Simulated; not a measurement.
## Band gap of ZnSiAs2 (I-42d) from density functionals to GW

Aim: the gap of ZnSiAs2 (I-42d) at several levels of theory on one structure, with the time that each takes.

Program: an electronic-structure code. Level of theory: density functionals, hybrids and G0W0, plane waves, PAW. Results are calculated unless marked as measured.

### Step 1. The structure

The structure is tetragonal, space group I-42d (No. 122). The conventional cell has a = 5.607 Å, b = 5.607 Å, c = 10.939 Å, α = 90.00°, β = 90.00°, γ = 90.00°. Nearest to Zn lie 4 As at 2.45 Å. Nearest to Si lie 4 As at 2.37 Å. Nearest to As lie 2 Si at 2.37 Å and 2 Zn at 2.45 Å. Farther neighbours are not listed.

The cell and positions are those that the Materials Project relaxed with its own functionals (PBE, PBE+U or r2SCAN), kept fixed.

The logs state that the PAW files were generated under PBE.

### Step 2. LDA on the 6×6×6 mesh

Levels along a band path and on the mesh show where this functional puts the band edges.

This step: DFT, LDA, plane waves, PAW; PAW set soft_1.

Input file input.yaml:

```yaml
crystal:
  lattice:
    - [-2.8034814401, 2.8034814401, 5.4693400406]
    - [2.8034814401, -2.8034814401, 5.4693400406]
    - [2.8034814401, 2.8034814401, -5.4693400406]
  atoms:
    - { symbol: Zn, position: [0.0, 0.0, 0.0] }
    - { symbol: Zn, position: [0.75, 0.25, 0.5] }
    - { symbol: Si, position: [0.5, 0.5, 0.0] }
    - { symbol: Si, position: [0.25, 0.75, 0.5] }
    - { symbol: As, position: [0.875, 0.86220828, 0.48720828] }
    - { symbol: As, position: [0.13779172, 0.625, 0.01279172] }
    - { symbol: As, position: [0.61220828, 0.125, 0.98720828] }
    - { symbol: As, position: [0.375, 0.38779172, 0.51279172] }
kpoints:
  mp_grid: { grid: [6, 6, 6] }
  band_path:
    path:
      - [[0.0, 0.0, 0.0], [0.0, 0.0, 0.5], [0.25, 0.25, 0.25], [0.0, 0.5, 0.0], [0.0, 0.0, 0.0], [0.5, 0.5, -0.5], [0.3156849, 0.6843151, -0.3156849]]
      - [[-0.3156849, 0.3156849, 0.3156849], [0.0, 0.0, 0.0]]
      - [[0.0, 0.0, 0.5], [-0.1313698, 0.1313698, 0.5]]
      - [[0.5, 0.5, -0.1313698], [0.5, 0.5, -0.5]]
    npoints: 10
hamiltonian:
  xc: lda
  pseudopotentials: { kind: paw, paw: { folder: soft_1 }, xc_functional: pbe }
scf:
  occupations: { method: fermi_dirac, width: 0.02 }
  n_extra_bands: 6
output:
  eigenvalues: true
```

The run is started by

```console
> dft run input.yaml --threads 24 --pin off --max-ram 82944MiB --backend cuda --events-out ev --progress --plain --runs-dir out --devices 1 --max-vram 78GiB
```

Numbers of over 12 decimals in the logs are rounded to 6 here.

The program printed:

```text
scf.n_extra_bands = 6 over 46 filled bands (N_el = 92.0): the run solves 52 bands
GPUs: using 1 of 1 available (devices: 1).
Engine: dft, aarch64-unknown-linux-gnu
Pseudopotentials: kind: paw
Pseudopotential: Zn, paw, valence charge 12, recommended cutoff 420 eV (normal), soft_1/Zn.paw
Pseudopotential: Si, paw, valence charge 4, recommended cutoff 420 eV (normal), soft_1/Si.paw
Pseudopotential: As, paw, valence charge 15, recommended cutoff 420 eV (normal), soft_1/As.paw
Functional definition: SPW92
  exchange = slater_x
  correlation = pw_c
device memory: the entry about to start is reckoned to put 3.7 GiB on a device that reports 178.9 GiB free (of which the cap on the GPU budget leaves the run 78.0 GiB)
GPU FFT provider: cuFFT
GPU libraries: cuBLAS 13.8.1, cuFFT 12.4.0, cuSOLVER 12.3.2
GPU matrix products: emulated (plane waves: as basis.precision tells), large ones in fixed point in workspaces of 1.00 GiB
Crystal: 8 atoms, lattice volume = 171.945 Å³
Basis set: ecut = 420 eV, 3387 PW (Γ)
Bands: 52, of which v1, the nominal top of the filled ones, is band 46 counted from 1 (45 counted from 0)
Symmetry: 8 space group operations
Space group: I-42d (ITA 122), of the structure as read, at distance tolerance 5.6e-5 Å
k-points: 30 of 216 (time reversal used)
Non-local potential: Zn, projectors of the file, l = 0: 2, l = 1: 2, l = 2: 3, l = 3: 1
Non-local potential: Si, projectors of the file, l = 0: 2, l = 1: 2, l = 2: 1
Non-local potential: As, projectors of the file, l = 0: 2, l = 1: 2, l = 2: 3, l = 3: 1
PAW form: soft (Blöchl's): semilocal exchange-correlation on the pseudo side does not see the compensation charge
PAW frozen core: Zn, regenerated for the run's functional, and the local potential with it (the file was generated under x = pbe(κ = 0.804, μ = 0.219515), c = pbe(β = 0.066725))
PAW frozen core: Si, regenerated for the run's functional, and the local potential with it (the file was generated under x = pbe(κ = 0.804, μ = 0.219515), c = pbe(β = 0.066725))
PAW frozen core: As, regenerated for the run's functional, and the local potential with it (the file was generated under x = pbe(κ = 0.804, μ = 0.219515), c = pbe(β = 0.066725))
PAW one-centre angular grid: Zn, 590 points (default); XC on 64 Gauss nodes
PAW one-centre angular grid: Si, 110 points (default); XC on 64 Gauss nodes
PAW one-centre angular grid: As, 590 points (default); XC on 64 Gauss nodes
Initial density: superposition of atomic densities (chi_scale 0.1, normalization cell, long waves kept (reshape's long-wave potential 0.02 eV rms))
Initial wavefunctions: pseudopotential atomic-orbital guess
GPU buffer pool allocated for 110592 grid points (all kernels)
GPU transforms: local potential and band sums: pruned to the plane-wave sphere, on 45×45×45
Functional: x = slater, c = lda
SCF iter   1: F=—  HF=-26806.521106 eV  |F-HF|=—  |Δ(HF+E_count)|=         —  Δρ=3.88e-2  dr2=2.09e0  ethr=3.10e-3  ⟨swp⟩=8.0  Hψ=6817  notcnv=0
preconditioner: auto → Resta (q_TF=auto, 2.458 Å⁻¹)  ε∞=5.9  [insulator: Δε(μ)=1.034 eV  Ē_g=9.193 eV  σ=0.020 eV  W_gap=1.00  n_scr=36 (ndim 8)  ℏωp=20.4 eV  f_vac=0.000  D(μ)=0.00/eV (n_scr^D=0)  ε∞_Penn≈5.9]
SCF iter   2: F=—  HF=-26806.112444 eV  |F-HF|=—  |Δ(HF+E_count)|=   4.09e-1  Δρ=2.03e-2  dr2=6.31e-1  ethr=2.28e-3  ⟨swp⟩=2.0  Hψ=2492  notcnv=0  defer=30
SCF iter   3: F=—  HF=-26806.025899 eV  |F-HF|=—  |Δ(HF+E_count)|=   8.65e-2  Δρ=1.38e-2  dr2=2.01e-1  ethr=6.86e-4  ⟨swp⟩=2.2  Hψ=2345  notcnv=0  defer=30
SCF iter   4: F=—  HF=-26805.925342 eV  |F-HF|=—  |Δ(HF+E_count)|=   1.01e-1  Δρ=3.28e-3  dr2=1.33e-2  ethr=2.18e-4  ⟨swp⟩=3.0  Hψ=2754  notcnv=0  defer=30
SCF iter   5: F=—  HF=-26805.924824 eV  |F-HF|=—  |Δ(HF+E_count)|=   5.17e-4  Δρ=4.41e-4  dr2=4.51e-4  ethr=1.44e-5  ⟨swp⟩=2.1  Hψ=2315  notcnv=0  defer=30
SCF iter   6: F=—  HF=-26805.925073 eV  |F-HF|=—  |Δ(HF+E_count)|=   2.48e-4  Δρ=2.65e-4  dr2=1.10e-4  ethr=4.90e-7  ⟨swp⟩=2.0  Hψ=2888  notcnv=0  defer=30
SCF iter   7: F=—  HF=-26805.924886 eV  |F-HF|=—  |Δ(HF+E_count)|=   1.87e-4  Δρ=7.00e-5  dr2=9.17e-6  ethr=1.20e-7  ⟨swp⟩=2.0  Hψ=2910  notcnv=0  defer=30
SCF iter   8: F=—  HF=-26805.925029 eV  |F-HF|=—  |Δ(HF+E_count)|=   1.43e-4  Δρ=3.30e-5  dr2=7.73e-7  ethr=9.97e-9  ⟨swp⟩=2.0  Hψ=2910  notcnv=0  defer=30
SCF iter   9: F=-26805.925030 eV  HF=-26805.925030 eV  |F-HF|=4.56e-9  |Δ(HF+E_count)|=   9.46e-7  Δρ=5.87e-6  dr2=3.75e-8  ethr=1.09e-10  ⟨swp⟩=9.8  Hψ=5388  notcnv=0
SCF 1 converged in 9 iterations: F = -26805.925030 eV  dr2 = 3.75e-8
[...]
device memory: the entry about to start is reckoned to put 9.8 GiB on a device that reports 182.5 GiB free (of which the cap on the GPU budget leaves the run 78.0 GiB)
NSCF: frozen V_eff on 94 k-points, pencils in batches of 32, up to order 232
SCF converged after 9 iterations
Free energy (F): -26805.925030 eV
Harris-Foulkes:  -26805.925030 eV  (|F-HF|=4.56e-9)
Internal energy: -26805.925030 eV  (E = F + TS)
E sigma→0 (E₀):  -26805.925030 eV
Fermi energy:    7.841203 eV
--- Per-component energies (eV) ---
  E_band       = -1049.407038
  E_kinetic    = 771.201311
  E_local      = -13281.523122  (includes V_loc(G=0)·N_el)
  E_nonlocal   = 129.371352
  E_hartree    = 6573.868503
  E_xc         = -549.151896
  E_vxc        = -496.384560  (∫ρ·V_xc dr)
  E_paw        = -12347.789680  (= ΣΔE_a)
  E_vpaw       = -1319.816115  (= ΣTr[D̂ρ^β])
  E_aug_tail   = -0.000472  (compensation charges beyond the density's cutoff)
  E_ewald      = -8113.484890
  E_core_change = 11.583865  (= ΣΔE_core)
  E_smearing   = -0.000000  (= −TS)
  E_closure    = 0.000000  (closes the sum)
  Σ components = -26805.925030   (vs F -26805.925030, Δ=0.00e0)
--- Band table (eV; the first three rows and the last of 30) ---
  k-point 0: bands = [... 42 lower, 4.9623, 7.2385, 7.2385, 7.3706, 8.3118, 8.4414, 9.0090, 10.3086, ... 2 higher]
  k-point 1: bands = [... 42 lower, 5.1708, 5.6474, 6.6810, 7.1483, 8.8436, 9.3442, 10.1480, 10.4132, ... 2 higher]
  k-point 2: bands = [... 42 lower, 5.5160, 5.6281, 6.2610, 6.9080, 9.2706, 9.4579, 9.6996, 10.5090, ... 2 higher]
  k-point 29: bands = [... 42 lower, 5.4363, 5.4363, 6.1679, 6.1679, 8.6108, 8.6108, 8.7937, 8.7937, ... 2 higher]
```

Run time: 1.6 s. Hardware: 1 × NVIDIA GB200 (shared by 2 runs) with 24 threads of Arm Neoverse V2, shared host; peak memory 1.1 GiB; 3.4 s of CPU time.

Numbers from this step:

* filled bands: 46
* gap: 0.9412 eV
* valence top at: Γ
* conduction bottom at: Γ
* least direct gap: 0.9412 eV

Over mesh and path the gap is 0.941 eV, direct, at k = Γ.

### Step 3. LDA+SOC on the 6×6×6 mesh

This run has two-component orbitals with spin-orbit coupling.

This step: DFT, LDA with spin-orbit coupling, plane waves, PAW; PAW set soft_1.

input.yaml, the sections that differ from step 2:

```yaml
kpoints:
  mp_grid: { grid: [6, 6, 6] }
  band_path:
    path:
      - [0.0, 0.0, 0.0]
      - [0.0, 0.0, 0.5]
      - [0.25, 0.25, 0.25]
      - [0.0, 0.5, 0.0]
      - [0.5, 0.5, -0.5]
      - [0.3156849, 0.6843151, -0.3156849]
      - [-0.3156849, 0.3156849, 0.3156849]
      - [-0.1313698, 0.1313698, 0.5]
    npoints: 1
hamiltonian:
  xc: lda
  pseudopotentials: { kind: paw_fr, paw: { folder: soft_1 }, xc_functional: pbe }
scf:
  occupations: { method: fermi_dirac, width: 0.02 }
  n_extra_bands: 12
magnetization:
  noncollinear: true
  spin_orbit: true
# crystal, output: as in step 2
```

The program printed:

```text
[...]
GPUs: using 1 of 1 available (devices: 1).
[...]
non-collinear run that drives no moment, with spin-orbit: no starting moment large enough to seed its density (crystal.atoms[].spin), no starting occupations that ask for one, no magnetisation constraint and no magnetic field, so the semilocal B_xc is pinned to zero
concurrent solve slots: 15 of 24 are kept, ahead of what memory takes: no pass of the eigensolver takes more rounds on 15
[...]
Crystal: 8 atoms, lattice volume = 171.945 Å³
Basis set: ecut = 420 eV, 3387 PW (Γ)
Bands: 104, of which v1, the nominal top of the filled ones, is band 92 counted from 1 (91 counted from 0)
Symmetry: 8 space group operations + 8 with time reversal
[...]
k-points: 30 of 216 (time reversal used)
Projection manifold: j_resolved (fully-relativistic pseudo-atomic orbitals)
[...]
SCF iter   1: F=—  HF=-26807.119446 eV  |F-HF|=—  |Δ(HF+E_count)|=         —  Δρ=3.90e-2  dr2=2.12e0  dr2_m=0.00e0 (ungated)  ethr=3.10e-3  |M|=0.00e0 ∫|m|=0.00e0 μB  |m|>n=0.0e0 m-floor=0.0e0 τ_xc=0.0e0  β_m=0.30  ⟨swp⟩=8.0  Hψ=16680  notcnv=0  defer=2
[...]
spin=Noncollinear: Resta preconditioning applied to the charge; magnetization (m_x, m_y, m_z) channels mix plain (no charge-response kernel on spin).
SCF iter   2: F=—  HF=-26806.827491 eV  |F-HF|=—  |Δ(HF+E_count)|=   2.92e-1  Δρ=2.67e-2  dr2=1.07e0  dr2_m=0.00e0 (ungated)  ethr=2.30e-3  |M|=0.00e0 ∫|m|=0.00e0 μB  |m|>n=0.0e0 m-floor=0.0e0 τ_xc=0.0e0  β_m=0.61  ⟨swp⟩=2.0  Hψ=3886  notcnv=0  defer=162
SCF iter   3: F=—  HF=-26806.587154 eV  |F-HF|=—  |Δ(HF+E_count)|=   2.40e-1  Δρ=1.14e-2  dr2=1.60e-1  dr2_m=0.00e0 (ungated)  ethr=1.16e-3  |M|=0.00e0 ∫|m|=0.00e0 μB  |m|>n=0.0e0 m-floor=0.0e0 τ_xc=0.0e0  β_m=0.54  ⟨swp⟩=2.1  Hψ=4467  notcnv=0  defer=162
[...]
SCF 1 converged in 9 iterations: F = -26806.519700 eV  dr2 = 4.63e-8
[...]
SCF converged after 9 iterations
[...]
Fermi energy:    7.874224 eV
[...]
--- Band table (eV; the first three rows and the last of 30) ---
[...]
```

Run time: 2.3 s. Hardware: 1 × NVIDIA GB200 (shared by 2 runs) with 24 threads; peak memory 1.3 GiB.

Numbers from this step:

```yaml
gap: 0.8775 eV
valence_top_at: Γ
conduction_bottom_at: Γ
least_direct_gap: 0.8775 eV
```

Over mesh and listed points the gap is 0.877 eV, direct, at k = Γ. LDA+SOC against LDA: 0.877 − 0.941 = −0.064 eV, with the same mesh, set of files (read in its fully relativistic form for the spin-orbit run) and cutoff, and both edges at the same k points. The spin-orbit run sees mesh and listed points alone, so its gap is an upper bound: the coupling can move an edge off these points, the more so as this crystal has no centre of inversion, and the change over the zone, its sign included where it is small, is not known.

### Step 4. HSE06 on the 4×4×4 mesh

HSE06 mixes in a quarter of exact exchange at short range.

This step: DFT, HSE06, plane waves, PAW; PAW set soft_1.

input.yaml: that of step 3 with these lines changed.

```diff
@@ -15,3 +15,3 @@
 kpoints:
-  mp_grid: { grid: [6, 6, 6] }
+  mp_grid: { grid: [4, 4, 4] }
   band_path:
@@ -28,10 +28,7 @@
 hamiltonian:
-  xc: lda
-  pseudopotentials: { kind: paw_fr, paw: { folder: soft_1 }, xc_functional: pbe }
+  xc: hse06
+  pseudopotentials: { kind: paw, paw: { folder: soft_1 } }
 scf:
-  occupations: { method: fermi_dirac, width: 0.02 }
-  n_extra_bands: 12
-magnetization:
-  noncollinear: true
-  spin_orbit: true
+  occupations: { method: fixed }
+  n_extra_bands: 6
 output:
```

The program printed:

```text
[...]
GPUs: using 1 of 1 available (devices: 1).
[...]
davidson cushion auto → on  (no smearing: the cushion is to keep the highest requested band from converging to the state above it; pin scf.eigensolver.cushion to override)
[...]
Crystal: 8 atoms, lattice volume = 171.945 Å³
Basis set: ecut = 420 eV, 3387 PW (Γ)
Bands: 52, of which v1, the nominal top of the filled ones, is band 46 counted from 1 (45 counted from 0)
[...]
Fermi energy:    7.234800 eV
[...]
--- Band table (eV; the first three rows and the last of 13) ---
  k-point 0: bands = [... 42 lower, 4.6367, 7.1055, 7.1055, 7.2348, 9.0141, 9.2949, 9.6664, 11.0318, ... 2 higher]
  k-point 1: bands = [... 42 lower, 5.0536, 5.5172, 5.9385, 6.8867, 9.7219, 10.2872, 10.7761, 11.5640, ... 2 higher]
  k-point 2: bands = [... 42 lower, 6.0100, 6.0100, 6.5349, 6.5349, 9.2392, 9.2392, 10.8087, 10.8087, ... 2 higher]
  k-point 12: bands = [... 42 lower, 5.1579, 5.1579, 5.9354, 5.9354, 9.1880, 9.1880, 9.3781, 9.3781, ... 2 higher]
[key lines of the parts left out:]
Free energy (F): -27341.701172 eV
```

It took 8.1 s on 1 × NVIDIA GB200 (shared by 2 runs) with 24 threads; peak memory 1.7 GiB.

Numbers from this step:

| Property | Result |
| --- | --- |
| gap | 1.779 eV |
| valence top at | Γ |
| conduction bottom at | Γ |
| least direct gap | 1.779 eV |
| exact-exchange fraction | 0.25 |

Over mesh and listed points the gap is 1.779 eV, direct, at k = Γ. HSE06 against LDA: 1.779 − 0.941 = +0.838 eV. The runs also differ in mesh (6×6×6 and 4×4×4), so how much of this comes from the functional alone is not known.

### Step 5. PBE0 on the 4×4×4 mesh

PBE0 mixes in a quarter of exact exchange at all distances.

This step: DFT, PBE0, plane waves, PAW; PAW set soft_1.

input.yaml: that of step 4 with these lines changed.

```diff
@@ -28,3 +28,3 @@
 hamiltonian:
-  xc: hse06
+  xc: pbe0
   pseudopotentials: { kind: paw, paw: { folder: soft_1 } }
```

The program printed:

```text
[...]
GPUs: using 1 of 1 available (devices: 1).
[...]
Crystal: 8 atoms, lattice volume = 171.945 Å³
Basis set: ecut = 420 eV, 3387 PW (Γ)
Bands: 52, of which v1, the nominal top of the filled ones, is band 46 counted from 1 (45 counted from 0)
Symmetry: 8 space group operations
[...]
k-points: 13 of 64 (time reversal used)
[...]
Fermi energy:    6.914711 eV
[...]
--- Band table (eV; the first three rows and the last of 13) ---
  k-point 0: bands = [... 42 lower, 4.2609, 6.7842, 6.7842, 6.9147, 9.3350, 9.5792, 9.9973, 11.3731, ... 2 higher]
  k-point 1: bands = [... 42 lower, 4.6869, 5.1581, 5.5773, 6.5558, 10.0506, 10.6195, 11.1214, 11.9046, ... 2 higher]
  k-point 2: bands = [... 42 lower, 5.6627, 5.6627, 6.1930, 6.1930, 9.5474, 9.5474, 11.1456, 11.1456, ... 2 higher]
  k-point 12: bands = [... 42 lower, 4.7921, 4.7921, 5.5815, 5.5815, 9.5086, 9.5086, 9.7069, 9.7069, ... 2 higher]
[key lines of the parts left out:]
Free energy (F): -27342.040647 eV
```

Elapsed: 8.1 s, on 1 × NVIDIA GB200 (shared by 2 runs) with 24 threads; peak memory 1.6 GiB; 85 s of CPU time.

Numbers from this step:

```yaml
gap: 2.420 eV
valence_top_at: Γ
conduction_bottom_at: Γ
least_direct_gap: 2.420 eV
exact_exchange_fraction: 0.25
```

Over mesh and listed points the gap is 2.420 eV, direct, at k = Γ. PBE0 against HSE06: 2.420 − 1.779 = +0.641 eV, with the same mesh, files and cutoff, and both edges at the same k points.

### Step 6. G0W0@LDA, 4×4×4 mesh, 942 empty bands, screening to 180 eV, PAW set soft_1 files

G0W0 replaces the xc potential by a self-energy built once from the orbitals of the start. Levels are corrected in the window of bands that the input names, at points of the mesh.

This step: G0W0 on LDA, plane waves, PAW; PAW set soft_1.

input.yaml: that of step 5 with these lines changed.

```diff
@@ -16,20 +16,12 @@
   mp_grid: { grid: [4, 4, 4] }
-  band_path:
-    path:
-      - [0.0, 0.0, 0.0]
-      - [0.0, 0.0, 0.5]
-      - [0.25, 0.25, 0.25]
-      - [0.0, 0.5, 0.0]
-      - [0.5, 0.5, -0.5]
-      - [0.3156849, 0.6843151, -0.3156849]
-      - [-0.3156849, 0.3156849, 0.3156849]
-      - [-0.1313698, 0.1313698, 0.5]
-    npoints: 1
 hamiltonian:
-  xc: pbe0
-  pseudopotentials: { kind: paw, paw: { folder: soft_1 } }
+  xc: lda
+  pseudopotentials: { kind: paw, paw: { folder: soft_1 }, xc_functional: pbe }
 scf:
   occupations: { method: fixed }
-  n_extra_bands: 6
-output:
-  eigenvalues: true
+gw:
+  n_empty_bands: 942
+  ecut_chi: 180.0
+  qp_bands: [v2, c2]
+  qp_kpoints: band_edges
+  screening: { model: contour_deformation }
```

The program printed:

```text
GPUs: using 1 of 1 available (devices: 1).
[...]
Crystal: 8 atoms, lattice volume = 171.945 Å³
Basis set: ecut = 420 eV, 3387 PW (Γ)
Bands: 56, of which v1, the nominal top of the filled ones, is band 46 counted from 1 (45 counted from 0)
Symmetry: 8 space group operations
[...]
k-points: 13 of 64 (time reversal used)
[...]
1    47      9.0850    -7.8177    -3.9407   -11.9614  0.7716     9.2890     9.2881  root
     1    48      9.5227   -10.0949    -4.1611   -14.5876  0.7567     9.8571     9.8544  root
[...]
12    45      6.1688   -16.4531     1.5097   -14.5021  0.7492     5.7220     5.7275  root
    12    46      6.1688   -16.4531     1.5097   -14.5021  0.7492     5.7220     5.7275  root
    12    47      8.6110    -7.6502    -3.7540   -11.5557  0.7752     8.7628     8.7624  root
    12    48      8.6110    -7.6502    -3.7540   -11.5557  0.7752     8.7628     8.7624  root
[key lines of the parts left out:]
SCF converged after 9 iterations
```

Elapsed: 39 s, on 1 × NVIDIA GB200 (shared by 2 runs) with 24 threads; peak memory 3.9 GiB; 1.8 min of CPU time.

This step gave:

- bands summed: 988
- RPA ε∞ on this mesh (eigenvalues): 15.97, 15.97, 17.78
- plane waves in the screening matrix: 951
- G0W0 gap over the corrected points: 1.612 eV
- k of the valence top: 0, 0, 0
- k of the conduction bottom: 0, 0, 0
- starting gap on the mesh: 0.9403 eV
- Z at the valence top: 0.7614
- Z at the conduction bottom: 0.7767
- least direct G0W0 gap over the corrected points: 1.612 eV

Over 8 of 13 irreducible mesh points the G0W0 gap is 1.612 eV, direct, at k = Γ. The LDA gap of this run on the mesh is 0.940 eV. Other states bound it: the two that bound the G0W0 gap lie 1.070 eV apart in LDA, so state for state the correction is 1.612 − 1.070 = +0.542 eV, while gap against gap it is 1.612 − 0.940 = +0.672 eV.

(Part 1 of 2 ends here.)

[Paths, hosts, dates, memory and timing lines, banners, echoed tables and standing remarks are left out of the program output.]

[Logs are printed without paths, hosts, clocks, repeated set-up lines and the standing remarks that a program may print on its own settings, such as how far it seeks lower states.]

[Runs of the session that timed out or met a known fault of the program may be left out.]

[Cells called generated may have been cut or substituted from an entry of the Crystallography Open Database or the Materials Project.]

[Hosts, paths, dates, database ids (printed as entryN), source tags and the programs' standing remarks are cut or masked in the printed files.]

[Where an RPA ε∞ is given, it is that of the G0W0 mesh and is not shown converged in it. Names of k-points follow the symmetry that the program found, which can be lower than the space group named. Band edges on a path are those of the sampled points; other points can move an edge, and change direct to indirect where valleys lie close.]

[Hybrid gaps are those of their k-mesh and are not shown converged in it.]
